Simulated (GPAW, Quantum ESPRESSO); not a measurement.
# TiRu (Pm-3m): the Ti K absorption edge, part 3 of 4

Do two independent programs agree on the Ti K edge of TiRu (Pm-3m)? The same cell and functional are run with XSpectra and with GPAW.

Quantum ESPRESSO 7.5 and GPAW 26.7.0; core-hole supercells, plane-wave PAW LDA.

So far. Step 8 (Spectrum with XCH, Ti atom 2 (Quantum ESPRESSO)): The total-energy difference is 4971.32 eV. One term is added: -22.68 eV, since the hole is spin-paired here and a spin-polarised one costs that much less in the free atom (computed apart). The photon energy is then 4948.64 eV. The tabulated edge of the element is 4966 eV. The functional leaves an error in such absolute values: in the free atom LDA prices this hole 13.2 eV below PBE (computed apart), and PBE is itself good to a few eV.

**9. Another broadening**

Level of this step: X-ray absorption near-edge structure, plane-wave PAW LDA, one-electron final states by a Lanczos continued fraction (Quantum ESPRESSO).

The final state's lifetime shortens with energy, so measured features broaden above the edge; the saved Lanczos coefficients are redrawn with a width that grows.

Contents of xspectra_plot.in:

```
&input_xspectra
   calculation='xanes_dipole', edge='K'
   prefix='x', outdir='tmp', xiabs=2, xe0=16.1057
   xonly_plot=.true., x_save_file='xanes.sav'
   xniter=3000, xcheck_conv=20, xerror=0.005
   xcoordcrys=.false., xepsilon(1)=1, xepsilon(2)=0, xepsilon(3)=0
/
&plot
   xnepoint=352, xemin=-10, xemax=45, terminator=.true., cut_occ_states=.true.
   gamma_mode='variable', gamma_energy(1)=4, gamma_energy(2)=25, gamma_value(1)=0.47, gamma_value(2)=4
/
&pseudos
   filecore='../Ti.wfc'
/
&cut_occ
   cut_desmooth=0.1, cut_stepl=0.05, cut_stepu=0.05, cut_ierror=1e-5
/
4 4 4 0 0 0
```

On the command line:

```sh
OMP_NUM_THREADS=1 xspectra.x -in xspectra_plot.in > xspectra_plot.out
```

Numbers of over 12 decimals in the logs are rounded to 6 here.

What it wrote:

```text
     [... banner and references ...]
Reading input_file
     -------------------------------------------------------------------------

     calculation: xanes_dipole

     xonly_plot: TRUE
        => only the spectrum plot

     main plot parameters:
        cut_occ_states: TRUE
        gamma_mode:  variable
        -> first, constant up to point ( 4.00, 0.47) [eV]
        -> then, linear up to point (25.00, 4.00) [eV]
        -> finally, constant up to xemax
        xemin [eV]: -10.00
        xemax [eV]:  45.00
        xnepoint:  352
[...]
xemin [eV]: -10.00
        xemax [eV]:  45.00
        xnepoint:  352
        energy-dependent broadening parameter:
         -> first, constant up to point ( 4.00, 0.47) [eV]
         -> then, linear up to point (25.00, 4.00) [eV]
         -> finally, constant up to xemax
        Core level energy [eV]:  -4966.
         (from electron binding energy of neutral atoms in X-ray data booklet)

     Cross-section successfully written in xanes.dat

     -------------------------------------------------------------------------
                                END JOB XSpectra
     -------------------------------------------------------------------------
[key lines of the parts left out:]
Fermi level [eV]:  16.4636
```

Run time: 1.1 s. Hardware: 1 MPI rank of Arm Neoverse V1, shared host; peak memory 0.05 GiB.

With a Lorentzian half width 0.47 eV up to 4 eV, rising linearly to 4 eV at 25 eV, the maxima are 1.6 eV (0.48), 6.8 eV (0.73) and 17.3 eV (1.48).

**10. Quadrupole spectrum with XCH, Ti atom 2 (Quantum ESPRESSO)**

Pre-edge features of transition metals can come from s→d transitions, which the dipole operator misses, so the quadrupole term is computed on the same field.

Changed against the first core-hole run: operator from dipole to quadrupole.

Contents of xspectra.in:

```
&input_xspectra
   calculation='xanes_quadrupole', edge='K'
   prefix='x', outdir='tmp', xiabs=2, xe0=16.1057
   xonly_plot=.false., x_save_file='xanes.sav'
   xniter=3000, xcheck_conv=20, xerror=0.005
   xcoordcrys=.false., xepsilon(1)=1, xepsilon(2)=0, xepsilon(3)=0
   xkvec(1)=0, xkvec(2)=1, xkvec(3)=0
/
&plot
   xnepoint=192, xemin=-8, xemax=22, terminator=.true., cut_occ_states=.true.
   xgamma=0.47
/
&pseudos
   filecore='../Ti.wfc'
/
&cut_occ
   cut_desmooth=0.1, cut_stepl=0.05, cut_stepu=0.05, cut_ierror=1e-5
/
4 4 4 0 0 0
```

On the command line:

```sh
OMP_NUM_THREADS=1 mpirun --oversubscribe --bind-to none -np 4 xspectra.x -nk 4 -in xspectra.in > xspectra.out
```

What it wrote:

```text
     [... banner and references ...]
Reading input_file

     calculation: xanes_qyadrupole

     xepsilon  [cartesian coordinates]:   1.000000   0.000000   0.000000

     xonly_plot: FALSE
        => complete calculation: Lanczos + spectrum plot

     filecore (core-wavefunction file): ../Ti.wfc

     main plot parameters:
        cut_occ_states: TRUE
        gamma_mode:  constant
        -> using xgamma [eV]:  0.47
        xemin [eV]:  -8.00
        xemax [eV]:  22.00
        xnepoint:  192
        xe0 [eV]:  16.105700 (energy zero read in input file)

[...]
Results of STEP 1 successfully written in x_save_file
     x_save_file name:
     ->  xanes.sav
     x_save_file version:  2

     ... End STEP 1 ...

     ... Begin STEP 2 ...

     The spectrum is calculated using the following parameters:
        xe0 [eV]:   16.1057
        the occupied states are elimintate from the spectrum
        xemin [eV]:  -8.00
        xemax [eV]:  22.00
        xnepoint:  192
        constant broadening parameter [eV]:    0.470
        Core level energy [eV]:  -4966.
         (from electron binding energy of neutral atoms in X-ray data booklet)

     Cross-section successfully written in xanes.dat

     ... End STEP 2 ...

                                END JOB XSpectra
```

It took 3 min on 4 MPI ranks; peak memory 0.26 GiB.

Dipole and quadrupole parts on one scale (eps x, k y):

| E (eV) | dipole | quadrupole × 20 |
| --- | --- | --- |
| -3.0 | 0.03 | 0.01 |
| -2.0 | 0.04 | 0.01 |
| -1.0 | 0.06 | 0.03 |
| 0.0 | 0.19 | 0.16 |
| 1.0 | 0.38 | 0.21 |
| 2.0 | 0.41 | 0.13 |
| 3.0 | 0.32 | 0.08 |
| 4.0 | 0.48 | 0.04 |
| 5.0 | 0.59 | 0.03 |
| 6.0 | 0.61 | 0.03 |
| 7.0 | 0.69 | 0.02 |
| 8.0 | 0.47 | 0.02 |
| 9.0 | 0.67 | 0.03 |
| 10.0 | 0.87 | 0.04 |
| 11.0 | 1.33 | 0.03 |
| 12.0 | 1.39 | 0.03 |
| 13.0 | 1.52 | 0.02 |
| 14.0 | 1.75 | 0.03 |
| 15.0 | 1.35 | 0.02 |
| 16.0 | 1.15 | 0.02 |
| 17.0 | 1.64 | 0.02 |
| 18.0 | 2.06 | 0.01 |
| 19.0 | 1.59 | 0.01 |
| 20.0 | 1.18 | 0.02 |
| 21.0 | 0.93 | 0.01 |
| 22.0 | 0.88 | 0.02 |

**11. Ground state of the crystal (GPAW)**

The second program starts from its own ground state, on the same cell and functional.

Contents of scf.py:

```python
import numpy as np
from ase import Atoms
from ase.parallel import parprint, paropen
from gpaw import GPAW, PW, FermiDirac, Mixer, MixerDif, setup_paths
from gpaw.test import gen
setup_paths.insert(0, '.')
gen('Ti', name='nch1s', xcname='LDA', corehole=(1, 0, 0), write_xml=True)
from gpaw.mpi import world
world.barrier()

atoms = Atoms('RuTi',
    cell=[[3.067, 0, 0],
     [0, 3.067, 0],
     [0, 0, 3.067]],
    scaled_positions=[[0, 0, 0],
     [0.5, 0.5, 0.5]],
    pbc=True)
atoms.calc = calc = GPAW(legacy_gpaw=True, mode=PW(500), xc='LDA', setups={1: 'nch1s'},
    kpts={'size': (8, 8, 8), 'gamma': True}, occupations=FermiDirac(0.05),
    charge=0, mixer=Mixer(0.1, 5, 50), maxiter=150,
    convergence={'density': 0.0001}, txt='scf.txt')
energy = atoms.get_potential_energy() + calc.get_reference_energy()
ef = calc.get_fermi_level()
out = dict(energy=energy, fermi=ef, forces=atoms.get_forces().tolist())
parprint(f'all-electron energy {energy:.4f} eV, Fermi level {ef:.4f} eV')
ev = np.array([[calc.get_eigenvalues(k, s) for k in range(len(calc.get_ibz_k_points()))] for s in range(calc.get_number_of_spins())])
out['homo'], out['lumo'], out['counts'] = ev[ev < ef].max(), ev[ev > ef].min(), sorted(set((ev < ef).sum((0, 2)).tolist()))
out['filled'] = (ev[:, 0] < ef).sum(1).tolist()
import json
with paropen('out.json', 'w') as f:
    json.dump(out, f)
```

On the command line:

```sh
OMP_NUM_THREADS=1 mpirun -n 4 gpaw python scf.py
```

What it wrote:

```text
Input parameters:
  convergence: {density: 0.0001}
  kpts: {gamma: True,
         size: (8, 8, 8)}
  maxiter: 150
  mixer: {backend: pulay,
          beta: 0.1,
          method: separate,
          nmaxold: 5,
          weight: 50}
  mode: {ecut: 500.0,
         name: pw}
  occupations: {fixmagmom: False,
                name: fermi-dirac,
                width: 0.05}
  setups: {1: nch1s}

Initialize ...

[...]
4s(2) :    -0.168799     0.990650
3p(6) :    -1.425558     0.436626
4p(0) :    -0.056429     0.981035
3d(2) :    -0.164024     0.588737
*d    :     0.835976
--------------------------------

Diagonalizing with gridspacing h=0.050

state   all-electron     PAW
-------------------------------
3s:      -2.287902    -2.288205
3p:      -1.425558    -1.426242
3d:      -0.164024    -0.164519
*f:                    0.065395
-------------------------------
all-electron energy -146317.2339 eV, Fermi level 11.4074 eV
[key lines of the parts left out:]
Converged after 14 iterations.
Dipole moment: (0.000000, 0.000000, 0.000000) |e|*Ang
Free energy:    -19.873583
Fermi level: 11.40742
```

The mesh shows no gap, so the system is treated as a metal and the core electron is put at the Fermi level (neutral cell).

**12. Spectrum without a core hole, Ti atom 2 (GPAW)**

This cheap baseline ignores the attraction of the hole: it shows the absorber's empty states as they are in the ground state. The data set with a hole of occupation 0 only carries the core orbital.

Contents of xas.py:

```python
import numpy as np
from ase import Atoms
from ase.parallel import parprint, paropen
from gpaw import GPAW, PW, FermiDirac, Mixer, MixerDif, setup_paths
from gpaw.test import gen
setup_paths.insert(0, '.')
gen('Ti', name='nch1s', xcname='LDA', corehole=(1, 0, 0), write_xml=True)
from gpaw.mpi import world
world.barrier()

atoms = Atoms('RuTi',
    cell=[[3.067, 0, 0],
     [0, 3.067, 0],
     [0, 0, 3.067]],
    scaled_positions=[[0, 0, 0],
     [0.5, 0.5, 0.5]],
    pbc=True)
atoms.calc = calc = GPAW(legacy_gpaw=True, mode=PW(500), xc='LDA', setups={1: 'nch1s'},
    kpts={'size': (11, 11, 11), 'gamma': True}, occupations=FermiDirac(0.1),
    charge=0, mixer=Mixer(0.1, 5, 50), maxiter=150,
    convergence={'density': 0.0001}, txt='scf.txt')
energy = atoms.get_potential_energy() + calc.get_reference_energy()
ef = calc.get_fermi_level()
out = dict(energy=energy, fermi=ef, forces=atoms.get_forces().tolist())
parprint(f'all-electron energy {energy:.4f} eV, Fermi level {ef:.4f} eV')
ev = np.array([[calc.get_eigenvalues(k, s) for k in range(len(calc.get_ibz_k_points()))] for s in range(calc.get_number_of_spins())])
out['homo'], out['lumo'], out['counts'] = ev[ev < ef].max(), ev[ev > ef].min(), sorted(set((ev < ef).sum((0, 2)).tolist()))
out['filled'] = (ev[:, 0] < ef).sum(1).tolist()

from ase.units import Ha
from gpaw.xas import dipole_matrix_elements
nb = int(calc.get_number_of_electrons() / 2) + 31
top = nb
nscf = calc.fixed_density(kpts={'size': (10, 10, 10), 'gamma': True},
    convergence={'eigenstates': 1.0}, txt='nscf.txt')
nscf.diagonalize_full_hamiltonian(nbands=nb)
cell = atoms.cell.array
ops = [cell.T @ U.T @ np.linalg.inv(cell.T) for U in nscf.wfs.kd.symmetry.op_scc]
E = np.arange(-25, 34, 0.1)
fwhm = np.interp(E, [4, 25], [0.94, 3.5])
Y, X, zero, highest = 0, 0, 1e9, 1e9
for spin in range(nscf.get_number_of_spins()):
    wfs = nscf.wfs
    A = dipole_matrix_elements(wfs.setups[1])
    eps = np.zeros((wfs.kd.nibzkpts, nb))
    d = np.zeros((3, A.shape[1], wfs.kd.nibzkpts, nb), complex)
    for kpt in wfs.kpt_u:
        if kpt.s == spin and 1 in kpt.P_ani:
            eps[kpt.k] = kpt.eps_n * Ha
            d[:, :, kpt.k] = (kpt.weight * wfs.nspins / 2) ** 0.5 * np.inner(A, kpt.P_ani[1])
    world.sum(eps)
    world.sum(d)
    T = np.einsum('amkn,bmkn->abkn', d, d.conj()).real
    T = sum(np.einsum('ai,ijkn,bj->abkn', R, T, R) for R in ops) / len(ops)
    empty = eps > ef
    zero, highest = min(zero, eps[empty].min()), min(highest, eps[:, top - 1].min())
    lines = [(eps, T, empty)] if spin == 0 else lines + [(eps, T, empty)]
for eps, T, empty in lines:
    f = np.einsum('aakn->akn', T).reshape(3, -1)
    x = eps.ravel() - zero
    w = np.interp(x, E, fwhm) / 2.35482
    g = np.exp(-0.5 * ((E[:, None] - x) / w) ** 2) / (w * (2 * np.pi) ** 0.5)
    Y = Y + (f * empty.ravel()) @ g.T
    X = X + (f * ~empty.ravel()) @ g.T
out.update(E=E.round(2).tolist(), xas=Y.tolist(), xes=X.tolist(), zero=zero, valid=highest - zero, nk=len(eps), nb=nb)
for i in range(0, len(E), 10):
    parprint(f'{E[i]:7.2f}', *(f'{v:10.3e}' for v in Y[:, i]))
import json
with paropen('out.json', 'w') as f:
    json.dump(out, f)
```

On the command line:

```sh
OMP_NUM_THREADS=1 mpirun -n 4 gpaw python xas.py
```

What it wrote:

```text
Input parameters:
  convergence: {density: 0.0001}
  kpts: {gamma: True,
         size: (11, 11, 11)}
  maxiter: 150
  mixer: {backend: pulay,
          beta: 0.1,
          method: separate,
          nmaxold: 5,
          weight: 50}
  mode: {ecut: 500.0,
         name: pw}
  occupations: {fixmagmom: False,
                name: fermi-dirac,
                width: 0.1}
  setups: {1: nch1s}

Initialize ...

[...]
*d    :     0.835976
--------------------------------

Diagonalizing with gridspacing h=0.050

state   all-electron     PAW
-------------------------------
3s:      -2.287902    -2.288205
3p:      -1.425558    -1.426242
3d:      -0.164024    -0.164519
*f:                    0.065395
-------------------------------
all-electron energy -146317.2315 eV, Fermi level 11.3322 eV
[...]
32.00  3.836e-07  3.836e-07  3.836e-07
  33.00  3.964e-07  3.964e-07  3.964e-07
[key lines of the parts left out:]
Converged after 12 iterations.
Dipole moment: (0.000000, 0.000000, 0.000000) |e|*Ang
Free energy:    -19.878193
Fermi level: 11.33218
```

The Ti K spectrum, Ti atom 2, no core hole (energy from the lowest empty level; intensity scaled to a mean of 1 over the first 20 eV):

| E (eV) | intensity |
| --- | --- |
| -2.00 | 0.00 |
| -1.25 | 0.00 |
| -0.50 | 0.02 |
| 0.25 | 0.23 |
| 1.00 | 0.59 |
| 1.75 | 0.82 |
| 2.50 | 0.43 |
| 3.25 | 0.33 |
| 4.00 | 0.56 |
| 4.75 | 0.72 |
| 5.50 | 0.77 |
| 6.25 | 0.82 |
| 7.00 | 0.70 |
| 7.75 | 0.63 |
| 8.50 | 0.47 |
| 9.25 | 0.58 |
| 10.00 | 0.84 |
| 10.75 | 1.11 |
| 11.50 | 1.29 |
| 12.25 | 1.44 |
| 13.00 | 1.54 |
| 13.75 | 1.57 |
| 14.50 | 1.47 |
| 15.25 | 1.31 |
| 16.00 | 1.23 |
| 16.75 | 1.32 |
| 17.50 | 1.51 |
| 18.25 | 1.64 |
| 19.00 | 1.59 |
| 19.75 | 1.37 |
| 20.50 | 1.10 |
| 21.25 | 0.91 |
| 22.00 | 0.81 |
| 22.75 | 0.80 |
| 23.50 | 0.83 |
| 24.25 | 0.89 |
| 25.00 | 0.96 |
| 25.75 | 1.02 |
| 26.50 | 1.04 |
| 27.25 | 1.02 |
| 28.00 | 0.95 |
| 28.75 | 0.87 |
| 29.50 | 0.80 |
| 30.25 | 0.76 |
| 31.00 | 0.75 |
| 31.75 | 0.77 |

Main maxima below 30 eV (height): 1.6 eV (0.84), 6.1 eV (0.83), 13.6 eV (1.57), 18.4 eV (1.65) and 26.5 eV (1.04). 

The same matrix elements for filled bands give the Ti K emission of Ti atom 2 (ground-state approximation; energy from the lowest empty level, largest value 1):

| E (eV) | emission |
| --- | --- |
| -24.00 | 0.00 |
| -23.25 | 0.00 |
| -22.50 | 0.00 |
| -21.75 | 0.00 |
| -21.00 | 0.00 |
| -20.25 | 0.00 |
| -19.50 | 0.00 |
| -18.75 | 0.00 |
| -18.00 | 0.00 |
| -17.25 | 0.00 |
| -16.50 | 0.00 |
| -15.75 | 0.00 |
| -15.00 | 0.00 |
| -14.25 | 0.00 |
| -13.50 | 0.00 |
| -12.75 | 0.00 |
| -12.00 | 0.00 |
| -11.25 | 0.00 |
| -10.50 | 0.00 |
| -9.75 | 0.00 |
| -9.00 | 0.00 |
| -8.25 | 0.00 |
| -7.50 | 0.00 |
| -6.75 | 0.02 |
| -6.00 | 0.08 |
| -5.25 | 0.27 |
| -4.50 | 0.67 |
| -3.75 | 0.85 |
| -3.00 | 0.97 |
| -2.25 | 0.89 |
| -1.50 | 0.85 |
| -0.75 | 0.60 |
| 0.00 | 0.19 |
| 0.75 | 0.01 |
| 1.50 | 0.00 |
| 2.25 | 0.00 |
| 3.00 | 0.00 |

Emission maxima: -3.2 eV (1.00).

**13. Reference energy of the supercell (GPAW)**

Total energies of two programs can't be mixed, so the cell and mesh of GPAW's hole run get a reference energy of their own.

Edit scf.py of step 11 so:

```diff
@@ -10,11 +10,25 @@
 
-atoms = Atoms('RuTi',
-    cell=[[3.067, 0, 0],
-     [0, 3.067, 0],
-     [0, 0, 3.067]],
+atoms = Atoms('Ru8Ti8',
+    cell=[[6.134, 0, 0],
+     [0, 6.134, 0],
+     [0, 0, 6.134]],
     scaled_positions=[[0, 0, 0],
-     [0.5, 0.5, 0.5]],
+     [0, 0, 0.5],
+     [0, 0.5, 0],
+     [0.5, 0, 0],
+     [0, 0.5, 0.5],
+     [0.5, 0, 0.5],
+     [0.5, 0.5, 0],
+     [0.5, 0.5, 0.5],
+     [0.25, 0.25, 0.25],
+     [0.25, 0.25, 0.75],
+     [0.25, 0.75, 0.25],
+     [0.75, 0.25, 0.25],
+     [0.25, 0.75, 0.75],
+     [0.75, 0.25, 0.75],
+     [0.75, 0.75, 0.25],
+     [0.75, 0.75, 0.75]],
     pbc=True)
-atoms.calc = calc = GPAW(legacy_gpaw=True, mode=PW(500), xc='LDA', setups={1: 'nch1s'},
-    kpts={'size': (8, 8, 8), 'gamma': True}, occupations=FermiDirac(0.05),
+atoms.calc = calc = GPAW(legacy_gpaw=True, mode=PW(500), xc='LDA', setups={8: 'nch1s'},
+    kpts={'size': (4, 4, 4), 'gamma': True}, occupations=FermiDirac(0.1),
     charge=0, mixer=Mixer(0.1, 5, 50), maxiter=150,
```

On the command line:

```sh
OMP_NUM_THREADS=1 mpirun -n 4 gpaw python scf.py
```

What it wrote:

```text
Input parameters:
  convergence: {density: 0.0001}
  kpts: {gamma: True,
         size: (4, 4, 4)}
  maxiter: 150
  mixer: {backend: pulay,
          beta: 0.1,
          method: separate,
          nmaxold: 5,
          weight: 50}
  mode: {ecut: 500.0,
         name: pw}
  occupations: {fixmagmom: False,
                name: fermi-dirac,
                width: 0.1}
  setups: {8: nch1s}

Initialize ...

[...]
4s(2) :    -0.168799     0.990650
3p(6) :    -1.425558     0.436626
4p(0) :    -0.056429     0.981035
3d(2) :    -0.164024     0.588737
*d    :     0.835976
--------------------------------

Diagonalizing with gridspacing h=0.050

state   all-electron     PAW
-------------------------------
3s:      -2.287902    -2.288205
3p:      -1.425558    -1.426242
3d:      -0.164024    -0.164519
*f:                    0.065395
-------------------------------
all-electron energy -1170537.8843 eV, Fermi level 11.4098 eV
[key lines of the parts left out:]
Converged after 24 iterations.
Dipole moment: (0.000003, 0.000003, 0.000003) |e|*Ang
Free energy:   -159.059218
Fermi level: 11.40978
```

Reference energy: -1170537.884 eV with the cores included.

(Continued in part 4 of 4.)

[Banner, clock and machine lines of the logs are left out without a mark of their own.]

[Logs are printed without paths, hosts, clocks, repeated set-up lines and the standing remarks that a program may print on its own settings, such as how far it seeks lower states.]

[Hosts, paths, dates, database ids (printed as entryN), source tags and the programs' standing remarks are cut or masked in the printed files.]

[Lists of maxima count a maximum above −3 eV only where it reaches 4 % of the highest in the window and stands out from its surroundings by 2 % of it (1.5 % where it reaches 55 %); shoulders and weaker maxima are passed over, and of the rest the first, up to two pre-edge ones and the few strongest are named.]
